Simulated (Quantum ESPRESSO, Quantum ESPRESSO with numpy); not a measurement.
# MgO (Periclase): |S| of electrons against n = N_ionised, fitted and tested on a withheld row

The database entry behind the starting cell differs from later determinations by our own check (about 0.1 % long), so it need not match the best structure at ambient conditions.

System: MgO (Periclase), 1 Mg and 1 O in the cell, space group Fm-3m. Cell as run: a = 2.982, b = 2.982, c = 2.982 Å, angles 60.0, 60.0, 60.0°, 2 atoms. From the study “What limits the mobility in MgO (Periclase)”.

Method: DFT PBEsol, scalar-relativistic, plane waves, PseudoDojo norm-conserving pseudopotentials (Quantum ESPRESSO 7.5). Settings shared by all rows: cutoff 84 Ry, fixed occupations. The relaxation-time mobilities include in-scattering, computed again from the inputs after a first pass without it. The continuum model cannot tell whether a carrier traps itself on a few atoms, as holes do in many halides and oxides. Two models stand side by side: the polaron model dresses the carrier and counts polar modes alone, while the relaxation-time model keeps the bare mass and adds acoustic and impurity scattering, so their mobilities need not agree. Hellwarth's formula also reads low where kT is well under the phonon energy, by about 3kT/2ħω. These are closed-form models on parabolic, isotropic bands, good for trends.

Parabolic valleys; elastic rates added, polar scattering with in-scattering (Rode's ladder).

Results; the value marked ? is withheld:

| n = N_ionised (cm⁻³) | \|S\| of electrons (μV/K) |
| --- | --- |
| 1.000e15 | 909 |
| 1.000e16 | 712 |
| 1.000e17 | ? |
| 1.000e18 | 328 |
| 1.000e19 | 139 |
| 1.000e20 | 41 |

**Question.** Choose a law, fit it, and give the withheld |S| of electrons (n = N_ionised = 1.000e17 cm⁻³).

**Law.** For a non-degenerate semiconductor the Seebeck coefficient moves by (k/e) ln 10 = 198 μV/K for each decade of carriers, a straight line in log10 n. Only rows with |S| over 200 μV/K (a picked bound, near the onset of degeneracy) and past any maximum of |S| are used. In symbols, S = c0 + c1 log10 n, with |S| of electrons in μV/K.

**Fit.** Least squares on 3 rows: the means are 16.3333 for log10 n and 649.667 for the value; the sums about the means are Sxx = 4.66667 and Sxy = -902.667. So c1 = Sxy/Sxx = -193.43 and c0 = 649.667 − c1 × 16.3333 = 3809.

```csv
n = N_ionised (cm⁻³),log10 n,computed,fit,computed − fit
1.000e15,15,909,907.5,1.5
1.000e16,16,712,714.1,-2.1
1.000e18,18,328,327.3,0.7
```

The slope is -193 μV/K a decade, 97 % of the non-degenerate 198.

**Prediction.** At n = N_ionised = 1.000e17 cm⁻³, log10 n = 17, so the law predicts 520.7 μV/K. The computed value is 518 μV/K, 2.7 below the prediction (0.5 % of it). The row lies between fitted rows, so this is an interpolation.

Measured cost of this study's runs, whether or not they are used above (PBEsol, MgO, 2 atoms, cutoff 84 Ry), on shared hosts:

| program | run | k-mesh | dense mesh | hardware | runs | wall time |
| --- | --- | --- | --- | --- | --- | --- |
| Quantum ESPRESSO's pw.x | SCF | 8×8×8 | – | 8 MPI ranks of Arm Neoverse V2 | 7 | 1.7 to 2.9 s each |
| Quantum ESPRESSO's pw.x | SCF | 10×10×10 | – | 8 MPI ranks of Arm Neoverse V2 | 1 | 2.6 s |
| Quantum ESPRESSO's pw.x | states at fixed density | 24×24×24 | 24×24×24 | 8 MPI ranks of Arm Neoverse V2 | 1 | 9.6 s |
| Quantum ESPRESSO's pw.x | bands at fixed density | – | – | 8 MPI ranks of Arm Neoverse V2 | 7 | 0.89 to 3.2 s each |
| Quantum ESPRESSO's ph.x | phonons by linear response | 10×10×10 | – | 8 MPI ranks of Arm Neoverse V2 | 1 | 30 s |
| Quantum ESPRESSO's dynmat.x | zone-centre modes, IR and Raman | 10×10×10 | – | 1 thread of Arm Neoverse V2 | 2 | 0.47 s each |

Each time is that of one step. Some steps read the files of earlier runs, which need not all be listed here.

[Launcher and loader lines and one remark on files are left out of these logs.]

[Logs are printed without paths, hosts, clocks, repeated set-up lines and the standing remarks that a program may print on its own settings, such as how far it seeks lower states.]

[Hosts, paths, dates, database ids (printed as entryN), source tags and the programs' standing remarks are cut or masked in the printed files.]
